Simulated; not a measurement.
# How little is enough? Convergence of the optics of CdI2

Which mesh, basis and number of bands does the spectrum of CdI2 need?

Calculated with an electronic-structure code; DFT, PBE, plane-wave PAW, default files, scalar-relativistic, independent-particle optical response without local fields.

## 1. The starting structure

The structure is trigonal, space group P-3m1 (No. 164). Conventional cell: a = 4.244 Å, b = 4.244 Å, c = 6.859 Å, α = 90.00°, β = 90.00°, γ = 120.00°. I has 3 Cd at 2.99 Å nearest. Nearest to Cd lie 6 I at 2.99 Å. Farther neighbours and most contacts between anions are not listed.

As a file:

```cif
data_structure
_symmetry_space_group_name_H-M 'P-3m1'
_symmetry_Int_Tables_number 164
_cell_length_a 4.2440
_cell_length_b 4.2440
_cell_length_c 6.8590
_cell_angle_alpha 90.000
_cell_angle_beta 90.000
_cell_angle_gamma 120.000
_cell_volume 106.99
loop_
_atom_site_label
_atom_site_type_symbol
_atom_site_symmetry_multiplicity
_atom_site_Wyckoff_symbol
_atom_site_fract_x
_atom_site_fract_y
_atom_site_fract_z
_atom_site_occupancy
I1 I 2 d 0.66667 0.33333 0.75080 1
Cd1 Cd 1 a 0.00000 0.00000 0.00000 1
```

## 2. Ground state and bands

The self-consistent density comes first; it also tells whether there is a gap, which decides the occupations and the need for a Drude term.

Contents of input.yaml:

```yaml
crystal:
  lattice:
    - [4.244, 0.0, 0.0]
    - [-2.122, 3.6754118137, 0.0]
    - [0.0, 0.0, 6.859]
  atoms:
    - { symbol: I, position: [0.6666666667, 0.3333333333, 0.7508] }
    - { symbol: I, position: [0.3333333333, 0.6666666667, 0.2492] }
    - { symbol: Cd, position: [0.0, 0.0, 0.0] }
kpoints:
  mp_grid: { grid: [6, 6, 4] }
  band_path:
    path:
      - [[0.0, 0.0, 0.0], [0.5, 0.0, 0.0], [0.33333333, 0.33333333, 0.0], [0.0, 0.0, 0.0], [0.0, 0.0, 0.5], [0.5, 0.0, 0.5], [0.33333333, 0.33333333, 0.5], [0.0, 0.0, 0.5]]
      - [[0.5, 0.0, 0.5], [0.5, 0.0, 0.0]]
      - [[0.33333333, 0.33333333, 0.0], [0.33333333, 0.33333333, 0.5]]
    npoints: 5
scf:
  occupations: { method: fermi_dirac, width: 0.05 }
  n_extra_bands: 7
hamiltonian:
  xc: pbe
  pseudopotentials: { kind: paw }
output:
  forces: true
  stress: true
  populations: true
  write_bands: true
```

On the command line:

```bash
$ dft run input.yaml --threads 4 --pin off --max-ram 8192MiB --backend cpu --events-out ev --progress --plain --runs-dir out
```

The program printed:

```text
[...]
Crystal: 3 atoms, lattice volume = 106.990 Å³
Basis set: ecut = 420 eV, 2081 PW (Γ), exchange–correlation on 60×60×96 points (8 copies of the dense FFT grid, shifted against one another)
Bands: 34, of which v1, the nominal top of the filled ones, is band 27 counted from 1 (26 counted from 0)
[...]
Space group: P-3m1 (ITA 164), of the structure as read, at distance tolerance 4.7e-5 Å
k-points: 24 of 144
[...]
preconditioner: auto → Resta (q_TF=auto, 2.434 Å⁻¹)  ε∞=3.3  [insulator: Δε(μ)=2.397 eV  Ē_g=12.039 eV  σ=0.050 eV  W_gap=1.00  n_scr=22 (ndim 8)  ℏωp=18.3 eV  f_vac=0.132  D(μ)=0.00/eV (n_scr^D=0)  ε∞_Penn≈3.3]
[...]
SCF 1 converged in 7 iterations: F = -23281.988073 eV  dr2 = 8.11e-8
[...]
SCF converged after 7 iterations
Free energy (F): -23281.988073 eV
[...]
Fermi energy:    7.461982 eV
[...]
```

The job ended after 1.6 s (4 threads of Intel Xeon 6975P-C (Granite Rapids), shared host; peak memory 0.57 GiB).

There is a gap, 2.40 eV on the path, so no carriers' term is needed. The cell is left with a pressure of 1.9 GPa and forces up to 0.12 eV/Å, as it stands unrelaxed at this level.

## 3. Spectrum

With the density converged, the vertical transitions are summed over the zone.

input.yaml, the sections that differ from step 2:

```yaml
kpoints:
  mp_grid: { grid: [6, 6, 4] }
scf:
  occupations: { method: fixed }
output:
  optics:
    e_range: [0, 15]
    de: 0.05
    sigma: 0.15
    nscf_kmesh: { grid: [9, 9, 5] }
    bands: { spectra_wanted_up_to: 15 }
# crystal, hamiltonian: as in step 2
```

The program printed:

```text
[...]
Crystal: 3 atoms, lattice volume = 106.990 Å³
Basis set: ecut = 420 eV, 2081 PW (Γ)
Bands: 33, of which v1, the nominal top of the filled ones, is band 27 counted from 1 (26 counted from 0)
[...]
k-points: 24 of 144
[...]
SCF 1 converged in 10 iterations: F = -23281.988080 eV  dr2 = 4.39e-12
[...]
SCF converged after 10 iterations
Free energy (F): -23281.988080 eV
[...]
Fermi energy:    6.230244 eV
[...]
(head of the table of spectra)
# eps_inf(xx yy zz) = 6.093699 6.093699 5.918438
# eps_inf_bands = all
# eps_inf_summed_bands(xx yy zz) = 5.982025 5.982025 5.806824
# eps_inf_completed(xx yy zz) = 6.093699 6.093699 5.918438
# k_sum = mesh_cells
# eps2_relative_error = 0.0005
# eps_inf_relative_error = 0.0037
# f_sum_n_eff(xx yy zz) = 25.586004 25.586004 25.615974 of n_electrons = 54.000000
# f_sum_n_eff_momentum_only(xx yy zz) = 15.982827 15.982827 15.927561
# n_bands = 61
# n_bands_set_by = photon_energy
# valid_up_to_ev = 22.588671
# evaluated_top_ev = 127.950000
# all_electron_strengths = true
# band_completion = completed
# lanczos_steps = 8
# wanted_up_to_ev = 15.000000
# change_inside_cells = 0.0004 (estimated)
```

Run time: 38 s. Hardware: 4 threads; peak memory 1.5 GiB; 2.4 min of CPU time.

The Im ε has structure finer than the step of the table below, so its rows give means over 0.5 eV, whole bins alone (the curve runs from 0 to 15 eV). Peaks (eV: height): E ∥ x or y 3.95: 9.74, 5.40: 10.4, 6.50: 7.15; E ∥ z 3.50: 5.48, 5.70: 11.5, 6.80: 9.34, 8.20: 4.81.

Im ε against photon energy; means over each step:

```csv
photon energy (eV),E ∥ x or y,E ∥ z
2.0,0,0
2.5,0.111,0.207
3.0,1.53,3.25
3.5,4.35,5.30
4.0,9.00,4.36
4.5,7.01,4.59
5.0,6.51,3.82
5.5,9.89,9.77
6.0,6.73,9.49
6.5,6.71,7.65
7.0,5.41,8.15
7.5,5.10,4.46
8.0,5.53,4.18
8.5,3.81,4.23
9.0,2.79,3.33
9.5,2.80,2.51
10.0,2.11,1.98
10.5,1.76,1.76
11.0,1.40,1.56
11.5,1.24,1.37
12.0,1.08,0.973
12.5,1.10,1.06
13.0,1.05,1.09
13.5,0.999,1.02
14.0,1.07,0.988
14.5,0.892,0.879
```

## 4. K-mesh of the sum at mesh points

A plain sum over mesh points converges slowly, because sharp features of the joint density of states are sampled at few places.

input.yaml: that of step 3 with these lines changed.

```diff
@@ -21,3 +21,4 @@
     sigma: 0.15
-    nscf_kmesh: { grid: [9, 9, 5] }
+    nscf_kmesh: { grid: [4, 4, 2] }
+    kdotp_interpolation: "off"
     bands: { spectra_wanted_up_to: 15 }
```

The other runs of the series differ from it in this setting alone.

```csv
k-mesh of the sum at mesh points,"electronic dielectric constant ε∞, mean over x, y and z (by symmetry where fewer were run)",against the last (%),curve against the last (%),time,memory (GiB)
4×4×2,6.467,+7.15,38.3,3.4 s,0.54
5×5×3,6.24,+3.40,25.6,4 s,0.55
7×7×4,6.065,+0.50,13.8,6.8 s,0.67
9×9×5,6.04,+0.09,11.6,9.8 s,0.84
12×12×7,6.035,+0.01,7.6,19 s,1.3
16×16×9,6.035,+0.00,0.0,34 s,2.2
```

The curve's departure is the area between Im ε of a run and of the last, over the area under the last, as far as both reach. Times are for 4 threads of Intel Xeon 6975P-C (Granite Rapids), shared host.

The Im ε, E ∥ x or y has structure finer than the step of the table below, so its rows give means over 0.5 eV, whole bins alone (the curve runs from 0 to 15 eV). Peaks (eV: height): 4×4×2 2.80: 7.55, 4.05: 14.8, 5.15: 21.2, 5.75: 11.0, 6.30: 6.60, 7.40: 8.31, 8.25: 7.06; 9×9×5 3.95: 10.1, 4.50: 8.78, 5.15: 9.86, 5.85: 11.7, 6.50: 6.79, 8.10: 6.14; 16×16×9 4.00: 9.74, 5.45: 11.5.

The runs together, line E ∥ x or y. Im ε, E ∥ x or y against photon energy; means over each step:

```csv
photon energy (eV),4×4×2,9×9×5,16×16×9
2.0,0,0,0
2.5,1.21,0.180,0.118
3.0,2.93,1.47,1.53
3.5,5.39,4.50,4.34
4.0,10.6,8.65,9.07
4.5,8.89,7.59,7.00
5.0,10.0,6.84,6.38
5.5,8.90,8.09,9.94
6.0,6.18,8.29,6.83
6.5,4.79,6.28,6.59
7.0,2.79,5.35,5.53
7.5,6.24,5.26,5.04
8.0,5.43,5.42,5.50
8.5,3.79,3.69,3.85
9.0,3.63,2.90,2.77
9.5,3.12,2.89,2.81
10.0,1.67,2.04,2.12
10.5,2.20,1.75,1.75
11.0,1.11,1.44,1.37
11.5,1.46,1.15,1.25
12.0,1.29,1.12,1.11
12.5,1.10,1.10,1.07
13.0,0.919,1.07,1.07
13.5,0.702,0.953,0.992
14.0,0.958,1.13,1.07
14.5,0.848,0.885,0.901
```

From 7×7×4 on, the result stays within 1 % of the last run, at 20 % of its time. The curve still moves by 8 % between the last two runs.

## 5. K-mesh with k·p interpolation

Interpolation inside the mesh's cells should converge on much coarser meshes.

input.yaml: that of step 4 with these lines changed.

```diff
@@ -21,4 +21,3 @@
     sigma: 0.15
-    nscf_kmesh: { grid: [4, 4, 2] }
-    kdotp_interpolation: "off"
+    nscf_kmesh: { grid: [6, 6, 2] }
     bands: { spectra_wanted_up_to: 15 }
```

The other runs of the series differ from it in this setting alone.

```csv
k-mesh with k·p interpolation,"electronic dielectric constant ε∞, mean over x, y and z (by symmetry where fewer were run)",against the last (%),main peak (eV),curve against the last (%),time,memory (GiB)
6×6×2,6.036,+0.02,5.39,0.1,17 s,0.99
6×6×3,6.036,+0.02,5.39,0.1,24 s,1
9×9×4,6.035,+0.00,5.39,0.0,34 s,1.3
9×9×5,6.035,+0.00,5.39,0.0,38 s,1.5
15×15×7,6.035,+0.00,5.39,0.0,67 s,2.6
```

Times are for 4 threads of Intel Xeon 6975P-C (Granite Rapids), shared host.

The runs together, line E ∥ x or y. Im ε, E ∥ x or y against photon energy; read off at these points:

```csv
photon energy (eV),6×6×2,9×9×4,15×15×7
2.00,0,0,0
2.50,0.0191,0.0192,0.0191
3.00,1.53,1.53,1.53
3.50,4.14,4.14,4.14
4.00,9.63,9.63,9.63
4.50,7.16,7.16,7.16
5.00,5.82,5.82,5.82
5.40,10.4,10.4,10.4
5.50,10.1,10.1,10.1
6.00,6.35,6.34,6.34
6.50,7.15,7.15,7.16
7.00,5.18,5.16,5.16
7.50,5.21,5.21,5.21
8.00,5.95,5.95,5.95
8.50,3.66,3.66,3.66
9.00,2.71,2.71,2.70
9.50,2.89,2.89,2.89
10.00,2.06,2.06,2.06
10.50,1.75,1.75,1.75
11.00,1.38,1.38,1.38
11.50,1.25,1.25,1.25
12.00,1.08,1.08,1.08
12.50,1.12,1.11,1.11
13.00,1.07,1.07,1.07
13.50,0.997,0.997,0.997
14.00,1.07,1.07,1.07
14.50,0.885,0.883,0.883
15.00,0.579,0.578,0.578
```

Even the cheapest run, 6×6×2, lies within 1 % of the last. The whole curve is within 5 % from 6×6×2 on.

## 6. Number of bands

Each empty band adds transitions at higher energy and a little to the static response.

input.yaml: that of step 5 with these lines changed.

```diff
@@ -21,3 +21,3 @@
     sigma: 0.15
-    nscf_kmesh: { grid: [6, 6, 2] }
-    bands: { spectra_wanted_up_to: 15 }
+    nscf_kmesh: { grid: [9, 9, 5] }
+    bands: { spectra_wanted_up_to: 6 }
```

The other runs of the series differ from it in this setting alone.

```csv
number of bands,ε∞ from the summed bands alone,against the last (%),main peak (eV),time,memory (GiB)
39 bands,5.782,-4.03,5.39,21 s,1.3
48 bands,5.877,-2.46,5.39,28 s,1.4
61 bands,5.924,-1.68,5.39,38 s,1.5
92 bands,5.994,-0.50,5.39,52 s,1.7
136 bands,6.025,+0.00,5.39,87 s,2.1
```

Times are for 4 threads of Intel Xeon 6975P-C (Granite Rapids), shared host.

The runs together, line E ∥ x or y. Table of Im ε, E ∥ x or y, 39 bands = 61 bands = 136 bands by photon energy; read off at these points:

photon energy (eV), Im ε, E ∥ x or y, 39 bands = 61 bands = 136 bands and a bar:
```
     2.20        0.0 
     2.40        0.0 
     2.60        0.1 
     2.80        0.8 ##
     3.00        1.5 ####
     3.20        2.3 #######
     3.40        3.6 ##########
     3.60        4.8 ##############
     3.80        8.2 ########################
     3.95        9.7 ############################
     4.00        9.6 ############################
     4.20        8.7 #########################
     4.40        7.9 #######################
     4.60        6.2 ##################
     4.80        5.0 ##############
     5.00        5.8 #################
     5.20        9.2 ###########################
     5.40       10.4 ##############################
     5.60        9.7 ############################
     5.80        8.5 #########################
     6.00        6.3 ##################
     6.20        5.6 ################
     6.40        6.8 ####################
     6.50        7.2 #####################
     6.60        6.9 ####################
     6.80        6.2 ##################
```

From 92 bands on, the result stays within 1 % of the last run, at 60 % of its time. With the program's estimate for the higher bands added, the runs give 6.035 to 6.037, so the estimate removes most of this error.

## 7. Basis size

The basis has to describe filled and empty states alike.

input.yaml: that of step 6 with these lines changed.

```diff
@@ -16,2 +16,4 @@
   pseudopotentials: { kind: paw }
+basis:
+  ecutwfc: 230.0
 output:
@@ -22,2 +24,2 @@
     nscf_kmesh: { grid: [9, 9, 5] }
-    bands: { spectra_wanted_up_to: 6 }
+    bands: { spectra_wanted_up_to: 15 }
```

The other runs of the series differ from it in this setting alone.

```csv
basis size,"electronic dielectric constant ε∞, mean over x, y and z (by symmetry where fewer were run)",against the last (%),main peak (eV),curve against the last (%),time,memory (GiB)
230 eV,5.966,-1.15,5.40,3.7,26 s,1.3
290 eV,6.022,-0.22,5.39,0.4,29 s,1.4
360 eV,6.035,+0.01,5.39,0.0,29 s,1.4
420 eV,6.035,+0.01,5.39,0.0,38 s,1.5
520 eV,6.035,+0.00,5.39,0.0,38 s,1.7
670 eV,6.035,+0.00,5.39,0.0,46 s,1.7
```

Times are for 4 threads of Intel Xeon 6975P-C (Granite Rapids), shared host.

From 290 eV on, the result stays within 1 % of the last run, at 64 % of its time. The whole curve is within 5 % from 230 eV on.

## 8. K-mesh of the static perturbation run

This series holds local fields and the functional's kernel, unlike the sums above. Perturbation theory needs no empty bands, but the field response converges with the mesh more slowly than the energy.

input.yaml, the sections that differ from step 7:

```yaml
kpoints:
  mp_grid: { grid: [4, 4, 2] }
dielectric:
  field_mesh: kpoints
# crystal, scf, hamiltonian: as in step 7
# basis: removed
# output: removed
```

The other runs of the series differ from it in this setting alone.

```csv
k-mesh of the static perturbation run,"electronic dielectric constant ε∞, mean over x, y and z (by symmetry where fewer were run)",against the last (%),time,memory (GiB)
4×4×2,5.072,-4.83,5.3 s,0.65
5×5×3,5.226,-1.95,8.5 s,0.75
6×6×4,5.297,-0.61,15 s,0.96
8×8×5,5.329,+0.00,30 s,1.4
```

Times are for 4 threads of Intel Xeon 6975P-C (Granite Rapids), shared host.

From 6×6×4 on, the result stays within 1 % of the last run, at 50 % of its time.

## 9. What came out

```yaml
k_mesh_of_the_sum_at_mesh_points: 7×7×4 (6.065, 6.8 s)
k_mesh_with_k_p_interpolation: 6×6×2 (6.036, 17 s)
number_of_bands: 92 bands (5.994, 52 s)
basis_size: 290 eV (6.022, 29 s)
k_mesh_of_the_static_perturbation_run: 6×6×4 (5.297, 15 s)
```

In words: Settings that hold the static response within 1 %: k-mesh of the sum at mesh points: 7×7×4; k-mesh of the static perturbation run: 6×6×4; number of bands (summed bands alone): 92 bands; basis size: 290 eV; k-mesh with k·p interpolation: 6×6×2. The static response is most sensitive to the k-mesh of the sum at mesh points, where the cheapest run is off by 7.2 %. For the whole curve within 5 %: k-mesh with k·p interpolation: 6×6×2; basis size: 230 eV. Converging each setting alone doesn't prove that they hold together. Convergence concerns the numerics only. In the base spectrum excitons and phonon-assisted transitions are missing, and so are local fields; PBE gaps are as a rule too small, which pulls the onset down and ε∞ up. In the base run ε includes the program's bounded estimate of what the bands above those summed add. Spin-orbit coupling is left out although heavy atoms are present.

[Logs are printed without paths, hosts, clocks, repeated set-up lines and the standing remarks that a program may print on its own settings, such as how far it seeks lower states.]

[Hosts, paths, dates, database ids (printed as entryN), source tags and the programs' standing remarks are cut or masked in the printed files.]
